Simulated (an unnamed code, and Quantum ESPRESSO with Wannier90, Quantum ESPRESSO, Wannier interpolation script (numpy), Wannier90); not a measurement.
# SnS: Hall conductivities by two programs

The same cell of SnS goes through two programs. Which numbers are robust?

Calculated with the unnamed code, and Quantum ESPRESSO with Wannier90; PBE, plane waves, spinors with spin–orbit coupling; Wannier interpolation.

## Step 1: Starting point

It takes space group Fm-3m (No. 225, cubic). Conventional cell: a = 5.800 Å, b = 5.800 Å, c = 5.800 Å, α = 90.00°, β = 90.00°, γ = 90.00°. Sn has 6 S at 2.90 Å nearest. Nearest to S lie 6 Sn at 2.90 Å. Farther neighbours and most contacts between anions are not listed.

The cell is taken from the Crystallography Open Database. 

## Step 2: SCF on spinors, the unnamed code

A spin Hall current needs spin–orbit coupling here, so the states are spinors from the start. The run fixes the density and the energy scale for the windows of the Wannier step. A path through the zone is solved too, as a test for the model.

The input, input.yaml:

```yaml
crystal:
  lattice:
    - [0.0, 2.9, 2.9]
    - [2.9, 0.0, 2.9]
    - [2.9, 2.9, 0.0]
  atoms:
    - { symbol: Sn, position: [0.5, 0.5, 0.5] }
    - { symbol: S, position: [0.0, 0.0, 0.0] }
kpoints:
  mp_grid: { grid: [6, 6, 6] }
  band_path:
    path:
      - [0.0, 0.0, 0.0]
      - [0.5, 0.0, 0.5]
      - [0.625, 0.25, 0.625]
      - [0.375, 0.375, 0.75]
      - [0.0, 0.0, 0.0]
      - [0.5, 0.5, 0.5]
    npoints: 15
scf:
  occupations: { method: fermi_dirac, width: 0.05 }
  n_extra_bands: 8
  max_iter: 120
hamiltonian:
  xc: pbe
magnetization:
  noncollinear: true
  spin_orbit: true
output:
  write_bands: true
  eigenvalues: true
checkpoint:
  write: ck
```

Started as:

```bash
$ dft run input.yaml --threads 2 --pin off --max-ram 6144MiB --backend cpu --events-out ev --progress --plain --runs-dir out
```

Numbers of over 12 decimals in the logs are rounded to 6 here.

Log:

```text
scf.n_extra_bands = 8 over 20 filled bands (N_el = 20.0): the run solves 28 bands
Engine: dft, aarch64-unknown-linux-gnu
Pseudopotentials: kind: paw_fr
Pseudopotential: Sn, paw_fr, valence charge 14, recommended cutoff 420 eV (normal), Sn.paw#standard-fr
Pseudopotential: S, paw_fr, valence charge 6, recommended cutoff 420 eV (normal), S.paw#standard-fr
Functional definition: PBE
[...]
k-point 0: bands = [... 16 lower, 6.0992, 6.0992, 6.0992, 6.0992, 12.9449, 12.9449, 13.7451, 13.7451, ... 4 higher]
  k-point 1: bands = [... 16 lower, 6.1271, 6.1271, 6.9735, 6.9735, 11.6659, 11.6659, 12.1689, 12.1689, ... 4 higher]
  k-point 2: bands = [... 16 lower, 6.2173, 6.2173, 8.0451, 8.0451, 10.1002, 10.1002, 10.5729, 10.5729, ... 4 higher]
  k-point 15: bands = [... 16 lower, 4.0737, 4.0737, 6.6911, 6.6911, 11.4406, 11.4406, 12.4715, 12.4715, ... 4 higher]
[key lines of the parts left out:]
SCF converged after 7 iterations
Magnetization: |M| = 0.0000 μB,  M = (+0.0000, +0.0000, +0.0000) μB
Free energy (F): -6929.247740 eV
Fermi energy:    8.964253 eV
```

Run time: 5.8 s. Hardware: 2 threads of Arm Neoverse V2, shared host; peak memory 0.39 GiB.

Read from the output:

| Item | Value |
| --- | --- |
| Fermi energy | 8.964 eV |
| gap, the smaller of mesh and path | 0.672 eV |

The run, held to time reversal, converged; its Fermi energy lies at 8.96 eV on this program's zero.

## Step 3: Wannier functions

Hall sums need up to millions of k-points, far too many to solve directly. Wannier functions carry the Hamiltonian from a coarse mesh to any point. States in the frozen window are kept exactly on the mesh, and the wide outer window gives the s and p orbitals states to project on.

Trial orbitals: Sn 5s, Sn 5p, S 3s and S 3p (16 spinor functions). The windows are counted from the Fermi energy of the run before: outer to 10.3 eV above it, frozen to 1.0 eV.

input.yaml, the sections that differ from step 2:

```yaml
kpoints:
  mp_grid: { grid: [6, 6, 6] }
checkpoint:
  read: ck
output:
  wannier:
    kmesh: [4, 4, 4]
    projections:
      - { species: Sn, l: s, shell: 5 }
      - { species: Sn, l: p, shell: 5 }
      - { species: S, l: s, shell: 3 }
      - { species: S, l: p, shell: 3 }
    seedname: w
    disentanglement: { window: [-5.52, 19.26], frozen_window: [-5.52, 9.95] }
# crystal, scf, hamiltonian, magnetization: as in step 2
```

Log:

```text
[...]
Crystal: 2 atoms, lattice volume = 48.778 Å³
Basis set: ecut = 420 eV, 941 PW (Γ)
Bands: 28, of which v1, the nominal top of the filled ones, is band 20 counted from 1 (19 counted from 0)
Symmetry: 48 space group operations + 48 with time reversal
[...]
k-points: 16 of 216
Projection manifold: j_resolved (fully-relativistic pseudo-atomic orbitals)
[...]
k-point 0: bands = [... 16 lower, 6.0992, 6.0992, 6.0992, 6.0992, 12.9449, 12.9449, 13.7450, 13.7450, ... 4 higher]
  k-point 1: bands = [... 16 lower, 6.1271, 6.1271, 6.9735, 6.9735, 11.6659, 11.6659, 12.1689, 12.1689, ... 4 higher]
  k-point 2: bands = [... 16 lower, 6.2174, 6.2174, 8.0451, 8.0451, 10.1002, 10.1002, 10.5729, 10.5729, ... 4 higher]
  k-point 15: bands = [... 16 lower, 4.0737, 4.0737, 6.6911, 6.6911, 11.4406, 11.4406, 12.4715, 12.4715, ... 4 higher]
[key lines of the parts left out:]
SCF converged after 2 iterations
Magnetization: |M| = 0.0000 μB,  M = (+0.0000, +0.0000, +0.0000) μB
Free energy (F): -6929.247740 eV
Fermi energy:    8.964258 eV
```

The job ended after 5.3 s (2 threads; peak memory 0.4 GiB; 9.9 s of CPU time).

The run warns that some states missed the solver's threshold; the test on the path below shows whether that reached the model.

The run wrote the overlaps, projections and energies for the next step.

## Step 4: Sums over the zone

The spin Berry curvature peaks sharply where spin–orbit coupling splits states near the Fermi energy, so the sum is repeated on finer meshes, and a temperature smooths the occupation step.

A script picks the subspace from the projections, lowers the spread by a short descent, and takes spin and orbital operators from the orthonormalised projections. Pairs of states closer than 0.02 eV are damped in the spin and orbital sums (the key broadening serves the optics alone). Meshes are rounded to multiples of the Wannier mesh, and the results are averaged over the point group, which imposes its zeros and equalities. The tops of the windows are set anew from the energies on the Wannier mesh. 

The input, berry.in:

```
seed = w
model = projections
fermi_energy = 8.96542
temperature = 300
threads = 2
meshes = 28 28 28  64 64 64  92 92 92
reduce_mesh = true
outer_window = -5.52 19.06
frozen_window = -5.52 10.20
subspace_iterations = 15
spread_steps = 150
start = atomic
broadening = 0.05
bands_file = bands.tsv
path = 0 0 0  0.5 0 0.5  0.625 0.25 0.625  0.375 0.375 0.75  0 0 0  0.5 0.5 0.5
check_window = 1.57
```

Started as:

```bash
$ python berry.py berry.in
```

Log:

```text
Wannier interpolation of Berry-phase quantities

 bands 40, functions 16, k-points 64 (4 4 4), neighbours 8
 states in the outer window: 20 to 28; frozen: 10 to 14
 subspace: Omega_I = 19.9335 A^2 after 12 iterations; least singular value of the projections 5.63e-01; spread descent 14 steps; share on the trial orbitals 0.9988
 total spread 29.3779 A^2
   n      centre (A)                     spread (A^2)
   1    2.9000    2.9000    2.9000     1.5708
   2    2.9000    2.9000    2.9000     1.5708
   3    2.9000    2.9000    2.9000     2.5970
   4    2.9000    2.9000    2.9000     2.5970
   5    2.9000    2.9000    2.9000     2.5970
   6    2.9000    2.9000    2.9000     2.5970
[...]
sums are averaged over 96 operations of the point group (48 with time reversal)

 bands on the path within 1.57 eV of the Fermi level: miss against the run's own, r.m.s. 24.5 meV, largest 79 meV (200 levels)
 model ready after 1 s

 anomalous Hall conductivity at the Fermi level (S/cm)
   mesh            T = 0: yz          zx          xy    |  T: yz          zx          xy       seconds   points summed
   28   28   28          0.0         0.0         0.0  |         0.0         0.0         0.0       6.2     21952
   64   64   64          0.0         0.0         0.0  |         0.0         0.0         0.0       2.9      9280
   92   92   92          0.0         0.0         0.0  |         0.0         0.0         0.0       6.9     23296
 mesh 28 28 28: spin Hall z:xy x:yz y:zx     236.6     236.6     236.6; orbital     263.3     263.3     263.3; Nernst   0.000   0.000   0.000
 mesh 64 64 64: spin Hall z:xy x:yz y:zx     235.0     235.0     235.0; orbital     263.7     263.7     263.7; Nernst   0.000   0.000   0.000
 mesh 92 92 92: spin Hall z:xy x:yz y:zx     235.0     235.0     235.0; orbital     263.7     263.7     263.7; Nernst   0.000   0.000   0.000
 largest part removed by the averaging on the shifted mesh 28 28 28 (noise of model and mesh): ahc 0, shc 3, ohc 1

 at the Fermi level, T = 300 K: states below 10.004, density of states 0.078 /eV a cell
[...]
plasma energies xx yy zz (eV):    1.004    1.004    1.004
[...]
spin Hall conductivity ((hbar/e) S/cm); rows current, columns field
   x         0.0        0.0        0.0
             0.0        0.0      235.0
             0.0     -235.0        0.0
   y         0.0        0.0     -235.0
             0.0        0.0        0.0
           235.0        0.0        0.0
   z         0.0      235.0        0.0
          -235.0        0.0        0.0
             0.0        0.0        0.0
 orbital (atom-centred) Hall conductivity ((hbar/e) S/cm); rows current, columns field
   x         0.0        0.0        0.0
             0.0        0.0      263.7
             0.0     -263.7        0.0
   y         0.0        0.0     -263.7
             0.0        0.0        0.0
           263.7        0.0        0.0
   z         0.0      263.7        0.0
          -263.7        0.0        0.0
             0.0        0.0        0.0
[...]
done after 17 s
```

Wall time 17 s (2 threads); peak memory 0.12 GiB; 32 s of CPU time.

The model follows the run's bands within 1.57 eV of the Fermi energy to 25 meV r.m.s. and 79 meV at worst, inside the 50 and 400 meV that were set as limits.

On the meshes from coarse to fine the spin Hall component z:xy at 300 K reads 237, 235 and 235 (hbar/e) S/cm. The last step changes it by under 1 %, so at the Fermi energy the sum has settled for this model.

T = 300 K, mesh [92, 92, 92]; the frozen window ends at +1.2 eV, and values beyond are untested. The spin Hall conductivity, z:xy = x:yz = y:zx by shift of the Fermi energy, zero at the neutral filling:

shift of the Fermi energy (eV), spin Hall conductivity, z:xy = x:yz = y:zx ((hbar/e) S/cm) and a bar from the least value:
```
    -1.50         70 
    -1.35         77 #
    -1.20         83 #
    -1.05         88 #
    -0.95         91 ##
    -0.80         96 ##
    -0.65         98 ##
    -0.50         98 ##
    -0.35        136 #####
    -0.20        302 ###################
    -0.05        299 ###################
     0.00        235 ##############
     0.05        179 #########
     0.20        118 ####
     0.35        110 ###
     0.50        122 ####
     0.65        151 #######
     0.80        179 #########
     0.95        208 ###########
     1.05        241 ##############
     1.20        336 ######################
     1.35        416 #############################
     1.50        432 ##############################
```

## Step 5: SCF on spinors, Quantum ESPRESSO

The second program starts from the same cell.

The input, scf.in:

```
&control
  calculation = 'scf', prefix = 'w', outdir = './tmp', pseudo_dir = './pseudo'
/
&system
  ibrav = 0, nat = 2, ntyp = 2
  ecutwfc = 61
  occupations = 'smearing', smearing = 'fd', degauss = 0.003675
  nbnd = 29
  noncolin = .true., lspinorb = .true.
/
&electrons
  conv_thr = 1e-09, mixing_beta = 0.4, mixing_mode = 'plain', electron_maxstep = 100
/
CELL_PARAMETERS angstrom
 0.00000000 2.90000000 2.90000000
 2.90000000 0.00000000 2.90000000
 2.90000000 2.90000000 0.00000000
ATOMIC_SPECIES
 Sn 1.0 Sn.upf
 S 1.0 S.upf
ATOMIC_POSITIONS crystal
 Sn 0.50000000 0.50000000 0.50000000
 S 0.00000000 0.00000000 0.00000000
K_POINTS automatic
 6 6 6 0 0 0
```

Started as:

```bash
$ OMP_NUM_THREADS=1 mpirun -n 2 pw.x -nk 2 -in scf.in > scf.out
```

Log:

```text
[excerpt: banner, timings and solver notes left out]
Program PWSCF v.7.5 starts
     bravais-lattice index     =            0
     lattice parameter (alat)  =       7.7502  a.u.
     unit-cell volume          =     329.1703 (a.u.)^3
     number of atoms/cell      =            2
     number of atomic types    =            2
     number of electrons       =        20.00
     number of Kohn-Sham states=           29
[...]
Called by electrons:
     Called by c_bands:
     Called by *egterg:
     Called by h_psi:
     General routines
     Parallel routines
=------------------------------------------------------------------------------=
   JOB DONE.
=------------------------------------------------------------------------------=
=------------------------------------------------------------------------------=
   JOB DONE.
=------------------------------------------------------------------------------=
[key lines of the parts left out:]
!    total energy              =    -179.66913247 Ry
the Fermi energy is     9.1401 ev
convergence has been achieved in  10 iterations
```

This step gave:

```
Fermi energy : 9.140 eV
```

The run, held to time reversal, converged; its Fermi energy lies at 9.14 eV on this program's zero.

## Step 6: States on the Wannier mesh

This interface needs every point of a uniform mesh, without symmetry, and many empty states for the outer window.

The input, nscf.in:

```
&control
  calculation = 'nscf', prefix = 'w', outdir = './tmp', pseudo_dir = './pseudo', verbosity = 'low'
/
&system
  ibrav = 0, nat = 2, ntyp = 2
  ecutwfc = 61
  occupations = 'smearing', smearing = 'fd', degauss = 0.003675
  nbnd = 36
  noncolin = .true., lspinorb = .true.
  nosym = .true., noinv = .true.
/
&electrons
  conv_thr = 1e-09, mixing_beta = 0.4, mixing_mode = 'plain', electron_maxstep = 100, diago_full_acc = .true.
/
CELL_PARAMETERS angstrom
 0.00000000 2.90000000 2.90000000
 2.90000000 0.00000000 2.90000000
 2.90000000 2.90000000 0.00000000
ATOMIC_SPECIES
 Sn 1.0 Sn.upf
 S 1.0 S.upf
ATOMIC_POSITIONS crystal
 Sn 0.50000000 0.50000000 0.50000000
 S 0.00000000 0.00000000 0.00000000
K_POINTS crystal
64
 0.0000000000 0.0000000000 0.0000000000 0.01562500
 0.0000000000 0.0000000000 0.2500000000 0.01562500
 0.0000000000 0.0000000000 0.5000000000 0.01562500
 ... (the rest of the uniform mesh)
```

Started as:

```bash
$ OMP_NUM_THREADS=1 mpirun -n 2 pw.x -nk 2 -in nscf.in > nscf.out
```

Log:

```text
[excerpt: banner, timings and solver notes left out]
[banner, memory and clock lines left out]
     bravais-lattice index     =            0
     lattice parameter (alat)  =       7.7502  a.u.
     unit-cell volume          =     329.1703 (a.u.)^3
     number of atoms/cell      =            2
     number of atomic types    =            2
     number of electrons       =        20.00
     number of Kohn-Sham states=           36
     kinetic-energy cutoff     =      61.0000  Ry
     charge density cutoff     =     244.0000  Ry
[...]
-13.4096 -13.4096 -13.4046 -13.4046 -12.3755 -12.3755 -12.3691 -12.3691
   -12.3644 -12.3644  -4.7272  -4.7272   2.0603   2.0603   6.2613   6.2613
     6.3462   6.3462   7.7349   7.7349  10.9962  10.9962  11.4596  11.4596
    11.7106  11.7106  15.2815  15.2815  16.1554  16.1554  16.1616  16.1616
    20.2714  20.2714  20.4445  20.4445
     the Fermi energy is     9.1411 ev
     (compare with:     9.1401 eV, computed in scf)
     XML data file, pseudopotentials, collected wavefunctions
```

## Step 7: Overlaps, projections and spin matrices

Overlaps between neighbouring points give spreads and the position operator; the spin matrices serve the spin current.

The input, pw2wan.in:

```
&inputpp
  outdir = './tmp', prefix = 'w', seedname = 'w'
  write_mmn = .true., write_amn = .true., write_spn = .true., spn_formatted = .true.
/
```

Started as:

```bash
$ OMP_NUM_THREADS=1 mpirun -n 2 pw2wannier90.x -in pw2wan.in > pw2wannier90.out
```

Log:

```text
[excerpt: banner, timings and solver notes left out]
[banner, memory and clock lines left out]
     Reading nscf_save data
     ./tmp/w.save/
     IMPORTANT: XC functional enforced from input :
     Exchange-correlation= PBE
                           (   1   4   3   4   0   0   0)
     Any further DFT definition will be discarded
     Please, verify this is what you really want
     Reading collected, re-writing distributed wavefunctions
      Spin CASE ( non-collinear )
  Wannier mode is: standalone
  -----------------
  *** Reading nnkp
  -----------------
[...]
0.707107    0.707107    0.707107  1  1  1    1.000000
[... cut ...]
  *** Compute  A projections
  Number of local k points =       64
  AMN calculated
  ---------------
  *** Compute  M
  ---------------
  Number of local k points =       64
  MMN calculated
  ------------------
  *** Compute  Spin
  ------------------
  Number of local k points =       64
  SPIN calculated
  *** Orbital terms are not computed
  *** SHC terms are not computed
  ----------------
  *** Write bands
  ----------------
  *** Plot info is not printed
  *** Parity info is not printed
  ------------
  *** Stop pp
  ------------
     Internal routines:
     Internal routines:
```

## Step 8: Wannier90

The subspace is chosen for smoothness across the zone with the frozen states kept; with no localisation steps the functions are the projections of the trial orbitals on that subspace.

The input, w.win:

```
num_wann = 16
num_bands = 26
exclude_bands = 1-10
dis_win_max = 16.91
dis_froz_max = 10.38
dis_num_iter = 100
dis_conv_tol = 1e-7
dis_mix_ratio = 0.8
num_iter = 0
conv_tol = 1e-6
conv_window = 4
num_print_cycles = 50
guiding_centres = true
spinors = true
spn_formatted = true
write_u_matrices = true
begin projections
f=0.500000,0.500000,0.500000:s;p
f=0.000000,0.000000,0.000000:s;p
end projections
begin unit_cell_cart
ang
 0.00000000 2.90000000 2.90000000
 2.90000000 0.00000000 2.90000000
 2.90000000 2.90000000 0.00000000
end unit_cell_cart
begin atoms_frac
Sn 0.50000000 0.50000000 0.50000000
S 0.00000000 0.00000000 0.00000000
end atoms_frac
mp_grid = 4 4 4
begin kpoints
 0.0000000000 0.0000000000 0.0000000000
 0.0000000000 0.0000000000 0.2500000000
 0.0000000000 0.0000000000 0.5000000000
 ... (the rest of the uniform mesh)
end kpoints
```

Started as:

```bash
$ OMP_NUM_THREADS=1 mpirun -n 2 wannier90.x w > wannier90.out
```

Log:

```text
[excerpt: banners, tables of k-points and intermediate centres left out]
                                    SYSTEM
                                    ------
                              Lattice Vectors (Ang)
                    a_1     0.000000   2.900000   2.900000
                    a_2     2.900000   0.000000   2.900000
                    a_3     2.900000   2.900000   0.000000
                   Unit Cell Volume:      48.77800  (Ang^3)
                        Reciprocal-Space Vectors (Ang^-1)
                    b_1    -1.083308   1.083308   1.083308
[...]
 All done: wannier90 exiting
```

Read from the output:

```yaml
gauge_invariant_spread: 21.11 Å²
diagonal_spread: 3.48e-4 Å²
off_diagonal_spread: 10.33 Å²
total_spread: 31.45 Å²
```

Interpolated by postw90 (geninterp) along a path through the zone, the model misses the run's bands near the Fermi energy by 39 meV r.m.s. (106 meV at most).

(Part 1 of 2 ends here.)

[Logs and program files are shortened in this print: banners, set-up blocks, solver, clock and traceback lines can be left out without a mark of their own.]

[Logs are printed without paths, hosts, clocks, repeated set-up lines and the standing remarks that a program may print on its own settings, such as how far it seeks lower states.]

[Hosts, paths, dates, database ids (printed as entryN), source tags and the programs' standing remarks are cut or masked in the printed files.]

[Where a cell is said to come from a database of computed structures, the database is the Materials Project.]

[Lattice constants of own cells that a recipe calls measured were typed without a cited source.]
